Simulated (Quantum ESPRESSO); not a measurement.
# Bands by layer and vacuum level of monolayer H-MoS2, part 10 of 11

Aim: the bands that angle-resolved photoemission would see on monolayer H-MoS2, and the vacuum level.

What experiments report for this system:
- Band energy, valence band maximum at K above that at Gamma: 0.16 eV (scanning tunnelling spectroscopy; monolayer grown on HOPG; 77 K; Difference of STS thresholds assigned to K and Gamma; monolayer on graphite). “Determination of band alignment in the single-layer MoS2/WSe2 heterojunction”, 2015, pmc:4518320.
- Spin–orbit splitting, valence band splitting at K: 144 meV (ARPES, EDC fit, hv=31 eV; MBE-grown epitaxial monolayer islands on graphene/Ir(111); 20 K; From a fit to the energy distribution curve at K; supported on graphene/Ir(111)). “Narrow photoluminescence peak of epitaxial MoS2 on graphene/Ir(111)”, 2018, arxiv:1809.01886.
- Spin–orbit splitting, valence band splitting at K: 149 meV (nano-ARPES; CVD-grown monolayer transferred onto Au film, annealed in UHV; monolayer transferred onto Au film, substrate interaction renormalizes the bands; not freestanding). “Spectral functions of CVD grown MoS2 monolayers after chemical transfer onto Au surface”, 2020, arxiv:2008.02548.

Quantum ESPRESSO 7.5; DFT, PBE, plane waves, ultrasoft GBRV pseudopotentials, scalar-relativistic (the session's first sound run).

So far. Step 2 (The crystal that the slab is cut from: self-consistent …): At this level the gap is 0.89 eV on the k-mesh of the self-consistent run, which can miss the band edges. Step 11 (With spin–orbit coupling): On this path the gap is direct, 1.65 eV, with the valence top at K and the conduction bottom at K.

## 14. With PBEsol

Level of this step: DFT, PBEsol, plane waves, ultrasoft GBRV pseudopotentials, scalar-relativistic (Quantum ESPRESSO).

The run is repeated with PBEsol on the same cell, to see how much the levels hang on the functional.

The input, bands.in:

```
&control
  calculation = 'bands'
  prefix = 'pes'
  outdir = './tmp'
  pseudo_dir = './pp'
  verbosity = 'high'
/
&system
  ibrav = 0
  nat = 3
  ntyp = 2
  ecutwfc = 40.0
  ecutrho = 200.0
  occupations = 'smearing'
  nbnd = 21
  smearing = 'fd'
  degauss = 0.00147
/
&electrons
  conv_thr = 3e-09
  mixing_beta = 0.3
  electron_maxstep = 120
  mixing_mode = 'local-TF'
  diago_full_acc = .true.
/
ATOMIC_SPECIES
S 32.0600 s_pbesol_v1.4.uspp.F.UPF
Mo 95.9500 mo_pbesol_v1.uspp.F.UPF
CELL_PARAMETERS angstrom
 3.168999940 0.000000000 0.000000000
 -1.584499970 2.744433170 0.000000000
 0.000000000 0.000000000 18.130295470
ATOMIC_POSITIONS crystal
S 0.666666670 0.333333330 0.586144250
Mo 0.333333330 0.666666670 0.500000000
S 0.666666670 0.333333330 0.413855750
K_POINTS crystal
48
 0.33333333 0.33333333 0.00000000 1
 0.31666667 0.31666667 0.00000000 1
 0.30000000 0.30000000 0.00000000 1
 0.28333333 0.28333333 0.00000000 1
 0.26666667 0.26666667 0.00000000 1
 0.25000000 0.25000000 0.00000000 1
 ! [... 40 more points ...]
 0.36666667 0.26666667 0.00000000 1
 0.35000000 0.30000000 0.00000000 1
```

Started as:

```
$ OMP_NUM_THREADS=1 mpirun -n 8 pw.x -nk 8 -in bands.in > bands.out
```

Output:

```text
[banner, memory and clock lines left out]
Program PWSCF v.7.5 starts

          URL

     Atomic positions and unit cell read from directory:
     ./tmp/pes.save/

     Message from routine setup:
     using ibrav=0 with symmetry is DISCOURAGED, use correct ibrav instead

     G-vector sticks info

     bravais-lattice index     =            0
     lattice parameter (alat)  =       5.9885  a.u.
     unit-cell volume          =    1064.0851 (a.u.)^3
     number of atoms/cell      =            3
     number of atomic types    =            2
     number of electrons       =        26.00
     number of Kohn-Sham states=           21
     kinetic-energy cutoff     =      40.0000  Ry
     charge density cutoff     =     200.0000  Ry
     Exchange-correlation= SLA  PW   PSX  PSC
                           (   1   4  10   8   0   0   0)

     celldm(1)=   5.988542  celldm(2)=   0.000000  celldm(3)=   0.000000
     celldm(4)=   0.000000  celldm(5)=   0.000000  celldm(6)=   0.000000

     crystal axes: (cart. coord. in units of alat)
               a(1) = (   1.000000   0.000000   0.000000 )
               a(2) = (  -0.500000   0.866025   0.000000 )
               a(3) = (   0.000000   0.000000   5.721141 )

     reciprocal axes: (cart. coord. in units 2 pi/alat)
               b(1) = (  1.000000  0.577351 -0.000000 )
               b(2) = (  0.000000  1.154701  0.000000 )
               b(3) = (  0.000000 -0.000000  0.174790 )

     PseudoPot. # 1 for S  read from file:
     ./pp/s_pbesol_v1.4.uspp.F.UPF
     Pseudo is Ultrasoft + core correction, Zval =  6.0
     Generated by new atomic code, or converted to UPF format
     Using radial grid of  907 points,  6 beta functions with:
                l(1) =   0
                l(2) =   0
                l(3) =   1
                l(4) =   1
                l(5) =   2
                l(6) =   2
     Q(r) pseudized with  8 coefficients,  rinner =    1.300   1.300   1.300
                                                       1.300   1.300

     PseudoPot. # 2 for Mo read from file:
     ./pp/mo_pbesol_v1.uspp.F.UPF
     Pseudo is Ultrasoft + core correction, Zval = 14.0
     Generated by new atomic code, or converted to UPF format
     Using radial grid of  889 points,  6 beta functions with:
                l(1) =   0
                l(2) =   0
                l(3) =   1
                l(4) =   1
                l(5) =   2
                l(6) =   2
     Q(r) pseudized with  6 coefficients,  rinner =    1.000   1.000   1.000
                                                       1.000   1.000

     atomic species   valence    mass     pseudopotential
     S                 6.00    32.06000     S ( 1.00)
     Mo               14.00    95.95000     Mo( 1.00)

     12 Sym. Ops. (no inversion) found

                                    s                        frac. trans.

      isym =  1     identity

 cryst.   s( 1) = (     1          0          0      )
                  (     0          1          0      )
                  (     0          0          1      )

 cart.    s( 1) = (  1.0000000  0.0000000  0.0000000 )
                  (  0.0000000  1.0000000  0.0000000 )
                  (  0.0000000  0.0000000  1.0000000 )

      isym =  2     180 deg rotation - cart. axis [0,1,0]

 cryst.   s( 2) = (    -1          0          0      )
                  (     1          1          0      )
                  (     0          0         -1      )

 cart.    s( 2) = ( -1.0000000  0.0000000  0.0000000 )
                  (  0.0000000  1.0000000  0.0000000 )
                  (  0.0000000  0.0000000 -1.0000000 )

      isym =  3     120 deg rotation - cryst. axis [0,0,1]

 cryst.   s( 3) = (     0          1          0      )
                  (    -1         -1          0      )
                  (     0          0          1      )

 cart.    s( 3) = ( -0.5000000 -0.8660258  0.0000000 )
                  (  0.8660250 -0.5000000  0.0000000 )
                  (  0.0000000  0.0000000  1.0000000 )

      isym =  4     120 deg rotation - cryst. axis [0,0,-1]

 cryst.   s( 4) = (    -1         -1          0      )
                  (     1          0          0      )
                  (     0          0          1      )

 cart.    s( 4) = ( -0.5000000  0.8660258  0.0000000 )
                  ( -0.8660250 -0.5000000  0.0000000 )
                  (  0.0000000  0.0000000  1.0000000 )

      isym =  5     180 deg rotation - cryst. axis [1,-1,0]

 cryst.   s( 5) = (     0         -1          0      )
[...]
cart.    s( 5) = (  0.5000000 -0.8660258  0.0000000 )
[...]
isym =  6     180 deg rotation - cryst. axis [2,1,0]

 cryst.   s( 6) = (     1          1          0      )
[...]
cart.    s( 6) = (  0.5000000  0.8660258  0.0000000 )
[...]
isym =  7     inv. 180 deg rotation - cart. axis [0,0,1]

 cryst.   s( 7) = (     1          0          0      )
[...]
cart.    s( 7) = (  1.0000000  0.0000000  0.0000000 )
[...]
isym =  8     inv. 180 deg rotation - cart. axis [1,0,0]

 cryst.   s( 8) = (    -1          0          0      )
[...]
cart.    s( 8) = ( -1.0000000  0.0000000  0.0000000 )
[...]
isym =  9     inv.  60 deg rotation - cryst. axis [0,0,1]

 cryst.   s( 9) = (    -1         -1          0      )
[...]
cart.    s( 9) = ( -0.5000000  0.8660258  0.0000000 )
[...]
isym = 10     inv.  60 deg rotation - cryst. axis [0,0,-1]

 cryst.   s(10) = (     0          1          0      )
[...]
cart.    s(10) = ( -0.5000000 -0.8660258  0.0000000 )
[...]
isym = 11     inv. 180 deg rotation - cryst. axis [0,1,0]

 cryst.   s(11) = (     1          1          0      )
                  (     0         -1          0      )
                  (     0          0          1      )

 cart.    s(11) = (  0.5000000  0.8660258  0.0000000 )
                  (  0.8660250 -0.5000000  0.0000000 )
                  (  0.0000000  0.0000000  1.0000000 )

      isym = 12     inv. 180 deg rotation - cryst. axis [1,1,0]

 cryst.   s(12) = (     0         -1          0      )
                  (    -1          0          0      )
                  (     0          0          1      )

 cart.    s(12) = (  0.5000000 -0.8660258  0.0000000 )
                  ( -0.8660250 -0.5000000  0.0000000 )
                  (  0.0000000  0.0000000  1.0000000 )

   Cartesian axes

     site n.     atom                  positions (alat units)
         1        S      tau(   1) = (   0.5000000   0.2886750   3.3534139  )
[...]
k(    6) = (   0.2500000   0.4330129   0.0000000), wk =   0.0416667
        k(    7) = (   0.2333333   0.4041454   0.0000000), wk =   0.0416667
        k(    8) = (   0.2166667   0.3752779   0.0000000), wk =   0.0416667
        k(    9) = (   0.2000000   0.3464103   0.0000000), wk =   0.0416667
        k(   10) = (   0.1833333   0.3175428   0.0000000), wk =   0.0416667
        k(   11) = (   0.1666667   0.2886753   0.0000000), wk =   0.0416667
        k(   12) = (   0.1500000   0.2598077   0.0000000), wk =   0.0416667
        k(   13) = (   0.1333333   0.2309402   0.0000000), wk =   0.0416667
        k(   14) = (   0.1166667   0.2020727   0.0000000), wk =   0.0416667
        k(   15) = (   0.1000000   0.1732052   0.0000000), wk =   0.0416667
        k(   16) = (   0.0833333   0.1443376   0.0000000), wk =   0.0416667
[...]
cryst. coord.
[...]
k(   41) = (   0.4666667   0.0666667   0.0000000), wk =   0.0416667
        k(   42) = (   0.4500000   0.1000000   0.0000000), wk =   0.0416667
        k(   43) = (   0.4333333   0.1333333   0.0000000), wk =   0.0416667
        k(   44) = (   0.4166667   0.1666667   0.0000000), wk =   0.0416667
        k(   45) = (   0.4000000   0.2000000   0.0000000), wk =   0.0416667
        k(   46) = (   0.3833333   0.2333333   0.0000000), wk =   0.0416667
        k(   47) = (   0.3666667   0.2666667   0.0000000), wk =   0.0416667
        k(   48) = (   0.3500000   0.3000000   0.0000000), wk =   0.0416667

     Dense  grid:    50933 G-vectors     FFT dimensions: (  27,  27, 160)

     Smooth grid:    36161 G-vectors     FFT dimensions: (  25,  25, 144)

     Dynamical RAM for                 wfc:       1.46 MB

     Dynamical RAM for     wfc (w. buffer):       1.46 MB

     Dynamical RAM for           str. fact:       1.55 MB

     Dynamical RAM for           local pot:       0.00 MB

     Dynamical RAM for          nlocal pot:       3.75 MB

     Dynamical RAM for                qrad:       2.27 MB

     Dynamical RAM for          rho,v,vnew:       5.00 MB

     Dynamical RAM for           G-vectors:       3.19 MB

     Dynamical RAM for          h,s,v(r/c):       0.08 MB

     Dynamical RAM for          <psi|beta>:       0.02 MB

     Dynamical RAM for                 psi:       2.91 MB

     Dynamical RAM for                hpsi:       2.91 MB

     Dynamical RAM for                spsi:       2.91 MB

     Dynamical RAM for      wfcinit/wfcrot:       2.92 MB

     Dynamical RAM for           addusdens:      18.94 MB

     The potential is recalculated from file :
     ./tmp/pes.save/charge-density

     negative rho (up, down):  2.598E-03 0.000E+00
     Starting wfcs are   21 randomized atomic wfcs

     Band Structure Calculation
     Davidson diagonalization with overlap

     Computing kpt #:     1  of     6 on this pool

     Computing kpt #:     2  of     6 on this pool

     Computing kpt #:     3  of     6 on this pool

     Computing kpt #:     4  of     6 on this pool

     Computing kpt #:     5  of     6 on this pool

     Computing kpt #:     6  of     6 on this pool

     ethr =  1.15E-11,  avg # of iterations = 61.9

     End of band structure calculation

          k = 0.3333 0.5774 0.0000 (  4590 PWs)   bands (ev):

   -61.1927 -35.4796 -35.4343 -35.3244 -12.3750 -12.3161  -5.9393  -5.1092
    -4.5924  -4.0159  -3.3676  -2.6145  -0.4805   1.2427   2.5759   3.1348
     4.4818   6.7436   7.0737   9.0871   9.9811

          k = 0.3167 0.5485 0.0000 (  4600 PWs)   bands (ev):

   -61.1929 -35.4857 -35.4261 -35.3248 -12.3857 -12.3217  -5.9200  -5.1961
    -4.4998  -3.9958  -3.3941  -2.5836  -0.5114   1.2803   2.5869   3.0984
     4.4618   6.6965   7.1740   9.0409   9.8803

          k = 0.3000 0.5196 0.0000 (  4592 PWs)   bands (ev):

   -61.1934 -35.4958 -35.4092 -35.3259 -12.4202 -12.3389  -5.8607  -5.3510
    -4.3229  -3.9406  -3.4639  -2.4978  -0.5990   1.3829   2.6117   2.9883
     4.4092   6.6767   7.3547   8.9021   9.5997

          k = 0.2833 0.4907 0.0000 (  4590 PWs)   bands (ev):

   -61.1944 -35.5034 -35.3897 -35.3279 -12.4808 -12.3682  -5.7601  -5.4888
    -4.1713  -3.8281  -3.5543  -2.3761  -0.7231   1.5198   2.6367   2.8165
     4.3373   6.7358   7.5519   8.6908   9.2195

          k = 0.2667 0.4619 0.0000 (  4578 PWs)   bands (ev):

   -61.1958 -35.5064 -35.3696 -35.3307 -12.5685 -12.4089  -5.6188  -5.5865
    -4.0936  -3.6455  -3.6396  -2.2361  -0.8594   1.6523   2.6095   2.6478
     4.2598   6.8636   7.7369   8.4312   8.8242

          k = 0.2500 0.4330 0.0000 (  4560 PWs)   bands (ev):

   -61.1977 -35.5040 -35.3494 -35.3344 -12.6820 -12.4600  -5.6387  -5.4391
    -4.0711  -3.7243  -3.4103  -2.0893  -0.9885   1.7400   2.4059   2.6336
     4.1868   7.0350   7.8309   8.1382   8.4995

          k = 0.2333 0.4041 0.0000 (  4570 PWs)   bands (ev):

   -61.2000 -35.4960 -35.3391 -35.3297 -12.8185 -12.5198  -5.6469  -5.2246
    -4.0847  -3.7821  -3.1712  -1.9440  -1.0982   1.7430   2.2546   2.5883
     4.1212   7.1943   7.7297   7.8226   8.2971

          k = 0.2167 0.3753 0.0000 (  4566 PWs)   bands (ev):

   -61.2028 -35.4824 -35.3445 -35.3106 -12.9736 -12.5863  -5.6174  -4.9807
    -4.1273  -3.8125  -2.9375  -1.8065  -1.1836   1.6592   2.1762   2.5144
     4.0571   7.1393   7.4960   7.6971   8.0894

          k = 0.2000 0.3464 0.0000 (  4542 PWs)   bands (ev):

[...]
3.9834   6.8522   7.1699   7.7053   8.0119

          k = 0.1833 0.3175 0.0000 (  4546 PWs)   bands (ev):

[...]
3.8887   6.5267   6.8532   7.4631   8.2191

          k = 0.1667 0.2887 0.0000 (  4540 PWs)   bands (ev):

[...]
3.7663   6.2111   6.5521   7.1943   8.3715

          k = 0.1500 0.2598 0.0000 (  4542 PWs)   bands (ev):

[...]
3.6156   5.9173   6.2709   6.9359   8.1817

          k = 0.1333 0.2309 0.0000 (  4524 PWs)   bands (ev):

[...]
3.4409   5.6497   6.0127   6.6949   7.9837

          k = 0.1167 0.2021 0.0000 (  4522 PWs)   bands (ev):

[...]
3.2506   5.4103   5.7800   6.4740   7.7920

          k = 0.1000 0.1732 0.0000 (  4516 PWs)   bands (ev):

[...]
3.0546   5.2002   5.5749   6.2737   7.5453

          k = 0.0833 0.1443 0.0000 (  4522 PWs)   bands (ev):

[...]
2.8641   5.0197   5.3990   6.0932   7.1063

[...]
k = 0.4667 0.3464 0.0000 (  4560 PWs)   bands (ev):

[...]
3.7084   5.7160   7.6606   7.9513   8.5312

          k = 0.4500 0.3753 0.0000 (  4580 PWs)   bands (ev):

[...]
3.6679   5.8035   8.0215   8.1918   8.5757

          k = 0.4333 0.4041 0.0000 (  4576 PWs)   bands (ev):

[...]
3.8029   5.9136   8.4387   8.4754   8.6574

          k = 0.4167 0.4330 0.0000 (  4582 PWs)   bands (ev):

[...]
3.9669   6.0417   8.6003   8.6645   8.9446

          k = 0.4000 0.4619 0.0000 (  4590 PWs)   bands (ev):

   -61.1946 -35.5310 -35.3590 -35.3283 -12.4854 -12.3801  -5.7502  -5.7038
    -4.4062  -3.5744  -3.2010  -2.3928  -0.7225   1.6085   2.7629   2.8662
     4.1314   6.1848   8.2585   8.7628   9.1775

          k = 0.3833 0.4907 0.0000 (  4594 PWs)   bands (ev):

   -61.1939 -35.5164 -35.3828 -35.3268 -12.4443 -12.3556  -5.7960  -5.5694
    -4.3883  -3.5492  -3.5144  -2.4543  -0.6499   1.4869   2.7315   2.8977
     4.2776   6.3404   7.8621   8.8630   9.4506

          k = 0.3667 0.5196 0.0000 (  4590 PWs)   bands (ev):

   -61.1933 -35.5010 -35.4058 -35.3256 -12.4090 -12.3351  -5.8713  -5.3787
    -4.4125  -3.8295  -3.4483  -2.5252  -0.5725   1.3686   2.6403   3.0169
     4.3902   6.5037   7.4980   8.9646   9.7001

          k = 0.3500 0.5485 0.0000 (  4594 PWs)   bands (ev):

   -61.1928 -35.4866 -35.4254 -35.3248 -12.3843 -12.3212  -5.9214  -5.2000
    -4.5114  -3.9812  -3.3916  -2.5876  -0.5076   1.2780   2.5905   3.1023
     4.4593   6.6604   7.2060   9.0501   9.8971

     XML data file, pseudopotentials, collected wavefunctions

                                        0.00s GPU  (     341 calls)
```

The job ended after 13 s (8 MPI ranks of Arm Neoverse V1, shared host; 1.7 min of CPU time).

A(k,E), total over k along the path and E. Zero: valence-band maximum.

Ten even steps from '0' (0.02 eV⁻¹) to '9' (5.80 eV⁻¹), each cell a mean:
```
000000120000000001222233441000
231000002200100121022100012432
224433101379998422210022222222
000233456641113565445433322000
222112221000000001110000001222
000000000000000000000000000000
000000000000000000000000000000
000000000000000000000000000000
222000001222222210000000012222
000222343100000012211234210000
000023211123332223344321200000
012200110133542212333222243100
210012114443124443100000012122
221210022334454310222100001222
235433333210000232000222222332
232224431000000013532211122222
200011000000000000023211110012
222322221000000001200222221122
233221001221112221122100013432
000000000001110000000122210000
000000000000000000000000000000
000000000000000000000000000000
```
Columns: k along the path (Å⁻¹) from 0 to 3.13; rows upwards: E (eV) from -7.11 to 4.2.

Peaks of A(k,E) at the labelled points: for each region the eleven nearest the zero at most, each over 6 % of that point's highest, and the highest may be left out; weight and spread sum the levels within three half widths or 0.3 eV, so near peaks share levels. Peaks of the spectral function, the first 40 of 81 rows:

```
point  weight on  E (eV)  A (1/eV)  weight near the peak  rms spread of levels (eV)
    K      total   -5.45     3.996                     1                          0
    K      total   -4.63     4.144                     1                          0
    K      total   -4.11     4.185                     1                          0
    K      total   -3.53     4.139                     1                          0
    K      total   -2.89     4.114                     1                          0
    K      total   -2.13     4.046                     1                          0
    K      total   -0.01      3.95                     1                          0
    K      total    1.73     3.986                     1                          0
    K      total    3.05     4.062                     1                          0
    K      total    3.61     4.071                     1                          0
    K        top   -5.45     0.979                 0.244                          0
    K        top   -4.63     1.314                 0.319                          0
    K        top   -4.11     1.186                 0.283                          0
    K        top   -3.53     1.113                 0.267                          0
    K        top   -2.89     1.596                 0.392                          0
    K        top   -2.13     1.216                   0.3                          0
    K        top   -0.01     0.452                 0.114                          0
    K        top    1.73     0.226                 0.055                          0
    K        top    3.05      1.18                 0.295                          0
    K        top    3.61     0.593                 0.143                          0
    K     middle   -5.45     1.182                 0.297                          0
    K     middle   -4.63      0.64                 0.149                          0
    K     middle   -4.11     1.076                 0.257                          0
    K     middle   -3.53     1.647                 0.407                          0
    K     middle   -2.89     0.295                 0.062                          0
    K     middle   -2.13     1.169                  0.29                          0
    K     middle   -0.01     2.832                 0.719                          0
    K     middle    1.73     2.958                 0.745                          0
    K     middle    3.05     1.548                 0.375                          0
    K     middle    3.61     2.436                 0.603                          0
    Γ      total   -5.65     3.935                     1                          0
    Γ      total   -2.59      8.02                     2                          0
    Γ      total   -1.77     4.528                     1                          0
    Γ      total   -1.47     8.266                     2                          0
    Γ      total   -0.01     4.025                     1                          0
    Γ      total    2.83     8.523                     4                      0.134
    Γ      total    3.09     8.596                     4                      0.134
    Γ        top   -5.65     0.852                 0.217                          0
    Γ        top   -2.59     0.992                 0.244                          0
    Γ        top   -1.77      1.32                 0.308                          0
```

Levels are drawn here with a half width of 0.08 eV, so heights of A(k,E) don't compare between steps with other widths.

[end of part 10 of 11]

[Logs are printed without paths, hosts, clocks, repeated set-up lines and the standing remarks that a program may print on its own settings, such as how far it seeks lower states.]

[Hosts, paths, dates, database ids (printed as entryN), source tags and the programs' standing remarks are cut or masked in the printed files.]

[Maps of the electrostatic potential energy from the unnamed code leave out the sawtooth potential of an applied field or a dipole correction, so their vacuum need not be flat; work functions include it.]
